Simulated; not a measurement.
# Al3GaN4 (Pm): V_N (site 1), q = +3, part 2 of 2

How does the lattice of Al3GaN4 (Pm) respond to V_N (site 1) at charge +3, and which states lie at the filling edge? The model is a cell of 96 host atoms with 1 N taken out.

Plane-wave PAW DFT, PBEsol; relaxation and single points of a defect supercell at fixed charge in a uniform background.

So far: The structure; Relaxing the atoms, PBEsol.

In doubt: warnings of the run leave room for a lower electronic state (step 2), so energies may not be the lowest and differences between runs may mislead.

### 2. Relaxing the atoms, PBEsol (continued)

Level of this step: plane-wave PAW DFT, PBEsol; relaxation of all atoms of a defect supercell at fixed charge in a uniform background.

Relaxation path:

| step | energy less that of the first step (eV) | largest force component (eV/Å) |
| --- | --- | --- |
| 1 | 0.0000 | 1.7277 |
| 2 | -1.8788 | 1.3431 |
| 3 | -3.6016 | 1.3139 |
| 4 | -4.0786 | 0.4483 |
| 5 | -4.2274 | 0.2652 |
| 6 | -4.2648 | 0.3069 |
| 7 | -4.2773 | 0.0877 |
| 8 | -4.2787 | 0.0161 |
| 9 | -4.2787 | 0.0162 |

The atoms that moved most (Å, from the sites as typed, ahead of the random displacement, the mean shift of all atoms taken out):

```
atom      dx      dy      dz  length
Al73   0.637  -0.001   0.002   0.637
Al66  -0.167   0.001  -0.410   0.443
Al75  -0.164  -0.328   0.200   0.417
Al90  -0.164   0.327   0.199   0.417
 N30  -0.120   0.000  -0.001   0.120
Al18   0.037   0.000  -0.088   0.096
Al27   0.043  -0.071   0.045   0.095
Al43   0.043   0.071   0.045   0.094
```

The largest force component ends at 0.0162 eV/Å, within the tolerance of 0.02 eV/Å. The energy fell by 4.28 eV, counted from the randomly displaced start.

The atoms nearest to the centre after the run:

| atom | distance (Å) |
| --- | --- |
| Al75 | 2.319 |
| Al90 | 2.324 |
| Al66 | 2.340 |
| Al73 | 2.540 |
| N23 | 3.096 |
| N62 | 3.116 |
| N71 | 3.120 |
| N32 | 3.121 |
| N93 | 3.122 |
| N48 | 3.124 |
| N79 | 3.126 |
| N95 | 3.129 |
| N77 | 3.143 |
| N69 | 3.144 |
| N92 | 3.146 |
| N84 | 3.149 |

### 3. Single point on the relaxed structure

The relaxed structure is kept and the sampling changed to a 2×2×2 shifted mesh. This run also reports how far each state near the gap is spread.

The sampling is now a 2×2×2 shifted mesh.

qp3.point/input.yaml

```yaml
crystal:
  checkpoint: "../qp3.relax_smeared.run"
  host: checkpoint
total_charge: 3
basis:
  ecutwfc: 420
  xc_grid: 2
hamiltonian:
  xc: pbesol
kpoints:
  mp_grid: { grid: [2, 2, 2], shift: [0.5, 0.5, 0.5] }
scf:
  occupations: { method: fermi_dirac, width: 0.01 }
  max_iter: 80
output:
  forces: true
  eigenvalues: true
  charged_corrections:
    epsilon: [4.99, 4.79, 4.8]
    static_epsilon: [9.98, 8.63, 8.67]
    defect_position: [0.561228, 0.5, 0.583578]
  eigenstates: { localisation: true }
  populations: true
  band_densities: [{ bands: [v1, v1] }, { bands: [c1, c1] }]
  write_density: true
  write_potential: true
  volumetric_format: npy
checkpoint:
  read: "../qp3.relax_smeared.run"
  write: "../qp3.point.run"
  compress: false
  write_wavefunctions: false
  write_every: 100000
```

Run with:

```bash
dft run input.yaml --threads 4 --pin off --max-ram 7536MiB --backend cpu --events-out ev --progress --plain --runs-dir out
```

Numbers of over 12 decimals in the logs are rounded to 6 here.

Output:

```text
[...]
crystal.checkpoint: the structure is that of <dir>, a `relax` run, at its step 9: its result, under pbesol at a charge of 3 e; 95 atoms read, 0 with a starting moment; crystal.structure_sha256 for this input is
[...]
Crystal: 95 atoms, lattice volume = 1026.364 Å³
Basis set: ecut = 420 eV, 20007 PW (Γ), exchange–correlation on 144×128×150 points (8 copies of the dense FFT grid, shifted against one another)
Bands: 343, of which v1, the nominal top of the filled ones, is band 248 counted from 1 (247 counted from 0)
Symmetry: 1 space group operations
[...]
k-points: 4 of 8 (time reversal used)
[...]
Stability of the state it starts from, as read at its close in the unpolarized treatment: not read negative (Ritz values of 1 − χ₀K, real part plus size of imaginary part, from 1.2 to 3.7, by its mixing steps under no symmetry)
[...]
SCF iter   6: F=-81731.561196 eV  HF=-81731.561196 eV  |F-HF|=7.86e-10  |Δ(HF+E_count)|=   1.66e-8  Δρ=4.66e-7  dr2=2.10e-9  ethr=3.22e-12  ⟨swp⟩=10.5  Hψ=8050  notcnv=0
SCF 1 converged in 6 iterations: F = -81731.561196 eV  dr2 = 2.10e-9
[...]
SCF converged after 6 iterations
Free energy (F): -81731.561196 eV
[...]
Internal energy: -81731.561196 eV  (E = F + TS)
E sigma→0 (E₀):  -81731.561196 eV
Fermi energy:    8.381334 eV
[...]
--- Forces (eV/Å), atoms counted from 1 ---
  atom   1  Al     0.00139287     0.00089104     0.00378870
  atom   2  Al    -0.00460331    -0.00379513    -0.00248212
  [... 20 atoms left out ...]
  atom  23  N     -0.00384690    -0.00713747    -0.00249366
  [... 8 atoms left out ...]
  atom  32  N     -0.00661931    -0.00144691     0.00154058
  [... 15 atoms left out ...]
  atom  48  N     -0.00590189    -0.00081101    -0.00297519
  [... 13 atoms left out ...]
  atom  62  N      0.00404422     0.00375381     0.00585004
  [... 3 atoms left out ...]
  atom  66  Al    -0.00348250    -0.00545125     0.00114935
  [... 4 atoms left out ...]
  atom  71  N      0.00598938    -0.00466857     0.01388568
  [... 1 atom left out ...]
  atom  73  Al    -0.00203379     0.00546021     0.00141102
  [... 1 atom left out ...]
  atom  75  Al    -0.00336949     0.00074566    -0.00622794
  [... 14 atoms left out ...]
  atom  90  Al    -0.00112189    -0.00258356     0.00597477
  [... 2 atoms left out ...]
  atom  93  N      0.00066553     0.00202744    -0.00537250
  [... 2 atoms left out ...]
  max |Σ_I F_I| component: 5.38e-5 eV/Å
[...]
F Makov-Payne    = n/a  (the rows are of the electrons' constant alone; dft place-levels tells what screens the charge)
[...]
--- Band table (eV) ---
[...]
[... further k-points left out ...]
--- Löwdin populations: 95 sites ---
  site symbol       q [e]
     0     Al      1.8951
     1     Al      1.8832
  [... 20 atoms left out ...]
    22      N      5.8575
  [... 8 atoms left out ...]
    31      N      5.9161
  [... 15 atoms left out ...]
    47      N      5.9162
  [... 13 atoms left out ...]
    61      N      5.9837
  [... 3 atoms left out ...]
    65     Al      1.8565
  [... 4 atoms left out ...]
    70      N      5.8618
  [... 1 atom left out ...]
    72     Al      1.8784
  [... 1 atom left out ...]
    74     Al      1.8659
  [... 14 atoms left out ...]
    89     Al      1.8659
  [... 2 atoms left out ...]
    92      N      5.9837
  [... 2 atoms left out ...]
  spilling = 0.005432 (of n_electrons = 496.000000)
--- Band densities, each state counted as filled ---
  window                                       electrons  max residual (eV)  cut levels
  bands: [v1, v1]                               2.000000             1.4e-9           0
  bands: [c1, c1]                               2.000000             4.7e-6           0
```

Elapsed: 2.5 min, on 4 threads of Arm Neoverse V1, shared host; peak memory 5.7 GiB; 9.4 min of CPU time.

Under PBEsol at a 2×2×2 shifted mesh the largest force component on this structure is 0.01 eV/Å.

States next to the filling edge at the first k-point, on the run's own zero (eigenstates.tsv). The participation number counts the atoms that a state is spread over, of 95; bands count from 0.

```csv
spin,band,energy (eV),occupation,participation,largest share on,share
both,242,7.215,2.00,48.3,N47,0.04
both,243,7.235,2.00,44.0,N63,0.06
both,244,7.264,2.00,46.9,N39,0.04
both,245,7.278,2.00,44.0,N78,0.04
both,246,7.452,2.00,49.7,N56,0.04
both,247,7.483,2.00,47.8,N56,0.04
both,248,9.276,0.00,11.2,Al75,0.16
both,249,11.738,0.00,64.4,Al90,0.04
both,250,12.016,0.00,17.8,Al75,0.15
both,251,12.067,0.00,16.8,Al90,0.18
both,252,12.195,0.00,31.8,Al73,0.10
```

Under PBEsol at the first k-point of a 2×2×2 shifted mesh, the highest filled state is spread over 48 of 95 atoms, and the lowest empty one, 1.79 eV above it, is spread over 11 of 95 atoms.

Löwdin populations of the atoms near the centre, and their excess over far atoms of the same element, which can also hold differences between inequivalent host sites (the log counts sites from 0):

```csv
atom,distance from the centre (Å),electrons,excess
Al75,2.32,1.866,-0.027
Al90,2.32,1.866,-0.027
Al66,2.34,1.857,-0.036
Al73,2.54,1.878,-0.014
N23,3.10,5.858,-0.074
N62,3.12,5.984,0.052
N71,3.12,5.862,-0.070
N32,3.12,5.916,-0.015
```

Smooth density of the highest filled band in the ac plane at fractional y = 0.500, through the centre, with atoms of Al and N within 0.45 Å of it.

Ten steps, logarithmic in the rise over the least value, from '0' (0.00 × 1e-2 Å⁻³) to '9' (3.26 × 1e-2 Å⁻³), each cell a mean:
```
2321003678642011110136886410
0000014799753000000147997520
0110014788642000000147997420
1110002455421000000135664310
1110000122100000000012221000
0000000000000000000000000000
0000000000000000000000000000
1221000000000000000000110000
3553100000000000000000000001
3652100000000000000000000000
5641000011000000000001111001
3431000233321000000012443101
1210001367532100000024665311
0000002588532000000025886310
0000003686310000000025885310
1110002444200000000013553210
1100000111000000000001111000
0000000000000000000000000000
0000000011000000000001111000
3332210111100122111011211001
6775420111001355553211211013
7997530001002478875310110014
7887530122101467765311221014
5554212454310233332124554102
```
Columns run along a (10.1 Å), rows up along c (10.8 Å). Atoms in or near the plane, at fractional coordinates: Al at (0.25, 0.09), Al at (0.00, 0.41), N at (0.06, 0.08), N at (0.31, 0.42), Al at (0.24, 0.58), Al at (0.00, 0.92), N at (0.05, 0.58), N at (0.31, 0.92), Al at (0.75, 0.08), Al at (0.48, 0.38), N at (0.56, 0.08), N at (0.81, 0.42), Al at (0.81, 0.58), Al at (0.50, 0.92) and more.

Smooth density of the lowest empty band in the ac plane at fractional y = 0.500, through the centre, with atoms of Al and N within 0.45 Å of it.

Ten steps, logarithmic in the rise over the least value, from '_' (0.00 Å⁻³) to '@' (0.10 Å⁻³), each cell a mean:
```
________________..______________________________________
______________..::....______________________..::..______
________________......________......__________::..______
______________________________....______________________
__________________________..____________________________
______________________::--======----::....______________
____________________..--++**####****++==::______________
______________....__::++##%%@@@@%%####++==::____________
______________....__::**%%@@@@@@@@%%%%##**==____________
____..______________--**%%@@@@@@@@@@%%####==____________
______________....__--**%%@@@@@@@@%%%%##**==____________
______________::==--..++##@@@@@@@@%%##**==..::--..______
__________....::**%%**::**%%@@@@%%##**==..==**==..______
________..--==**##@@%%----**##%%##++==..::**%%++++==::__
________::--++####++**==....::--==::..__::==--****++--..
________::--==++==..::--........______________--====--..
________..::----::____............____________..::::....
__________......________......__________________________
________________________________________________________
________________________________________________________
________________________________..______________________
______________________________......____________________
____________________________..::..______________________
______________________________..________________________
```
Columns run along a (10.1 Å), rows up along c (10.8 Å). Atoms in or near the plane, at fractional coordinates: Al at (0.25, 0.09), Al at (0.00, 0.41), N at (0.06, 0.08), N at (0.31, 0.42), Al at (0.24, 0.58), Al at (0.00, 0.92), N at (0.05, 0.58), N at (0.31, 0.92), Al at (0.75, 0.08), Al at (0.48, 0.38), N at (0.56, 0.08), N at (0.81, 0.42), Al at (0.81, 0.58), Al at (0.50, 0.92) and more.

Valence density in the ac plane at fractional y = 0.500, through the centre, with atoms of Al and N within 0.45 Å of it. It is the smooth field of the valence electrons, not physical close to the nuclei.

Ten even steps from '0' (0.0 e/Å³) to '9' (3.4 e/Å³), each cell a mean:
```
0000001355310000000013552100
0000001599620000000015995200
0000001377410000000013774100
0000000111100000000001211000
0000000000000000000000000000
0000000000000000000000000000
0000000000000000000000000000
0100000000000000000000000000
3531000000000000000000000001
7983100000000000000000000002
5863100000000000000000000001
2221000111000000000000111001
0000001355210000000002552100
0000001599510000000014995200
0000001477310000000013784100
0000000121100000000001221000
0000000000000000000000000000
0000000000000000000000000000
0000000000000000000000000000
0100000000000001000000000000
2442100000000024421000000000
5995200000000159952000000001
4874100000000148841000000001
1221000111000012210001110000
```
Columns run along a (10.1 Å), rows up along c (10.8 Å). Atoms in or near the plane, at fractional coordinates: Al at (0.25, 0.09), Al at (0.00, 0.41), N at (0.06, 0.08), N at (0.31, 0.42), Al at (0.24, 0.58), Al at (0.00, 0.92), N at (0.05, 0.58), N at (0.31, 0.92), Al at (0.75, 0.08), Al at (0.48, 0.38), N at (0.56, 0.08), N at (0.81, 0.42), Al at (0.81, 0.58), Al at (0.50, 0.92) and more.

From the caveats of place-levels on the PBEsol run of this state at a 2×2×2 shifted mesh, each cut to its opening words:

- charge +3: it parts from the run at its places by a charge that spreads by about 1.7 Å along one vector (1.6 Å or more is wide), by its potential at epsilon [4.99, 4.79, [...]
- charge +3: the far atoms show a dipole or second moment of the defect's charge, for which the correction takes or leaves out 0.064 eV: further moments aren't read, and [...]
- charge +3: its displacements don't fall off away from the defect: farther atoms stand 0.015 Å off the host's places

### 4. What came out

```json
{
 "charge": "+3",
 "total moment": "none, the run has no spin polarisation",
 "energy gained in the first finished relaxation of this state as set up": "4.28 eV, from the randomly displaced start",
 "largest displacement from the ideal sites": "0.64 Å",
 "atoms nearest to the centre": "Al 2.32, Al 2.32, Al 2.34, Al 2.54, N 3.10, N 3.12, N 3.12, N 3.12, N 3.12, N 3.12, N 3.13, N 3.13, N 3.14, N 3.14 Å",
 "highest filled state at the first k-point": "spread over 48 of 95 atoms",
 "lowest empty state at the first k-point": "1.79 eV above it, spread over 11 of 95 atoms"
}
```

In words: At charge +3 the cell relaxes by 4.28 eV from its start (a figure that depends in part on that start) in its first finished relaxation; after the last one (PBEsol) atoms stand up to 0.64 Å from the ideal sites; at the first k-point the highest filled state is spread over 48 of 95 atoms and the lowest empty one lies 1.79 eV above it. place-levels (PBEsol) holds charge +3 at 0 μB (lowest) and 2 μB (0.81 eV over the lowest), and puts (+3/+2) at -0.07 eV above the valence top, with a gap of 3.48 eV. The energy fell by 4.279 eV from the randomly displaced start; against the sites as typed, Al73 ends farthest off, by 0.64 Å, once the mean shift is taken out. Against a neutral run at the same places, place-levels reads the difference in charge as wide (1.70 Å where it is widest against the cell, wide from 1.63 Å); the carrier so read can be that of either run. Fixed occupations did not converge here, and a width of 0.01 eV did. Limits: PBEsol makes the gap too small and tends to spread out bound carriers.

[Logs are printed without paths, hosts, clocks, repeated set-up lines and the standing remarks that a program may print on its own settings, such as how far it seeks lower states.]

[Hosts, paths, dates, database ids (printed as entryN), source tags and the programs' standing remarks are cut or masked in the printed files.]

[A defect's name tells the site on which it was built; relaxed atoms can leave that site.]

[For some hosts the program warned that the k-mesh of the response run may be too coarse for force constants and the static dielectric constant; such warnings are not shown here.]
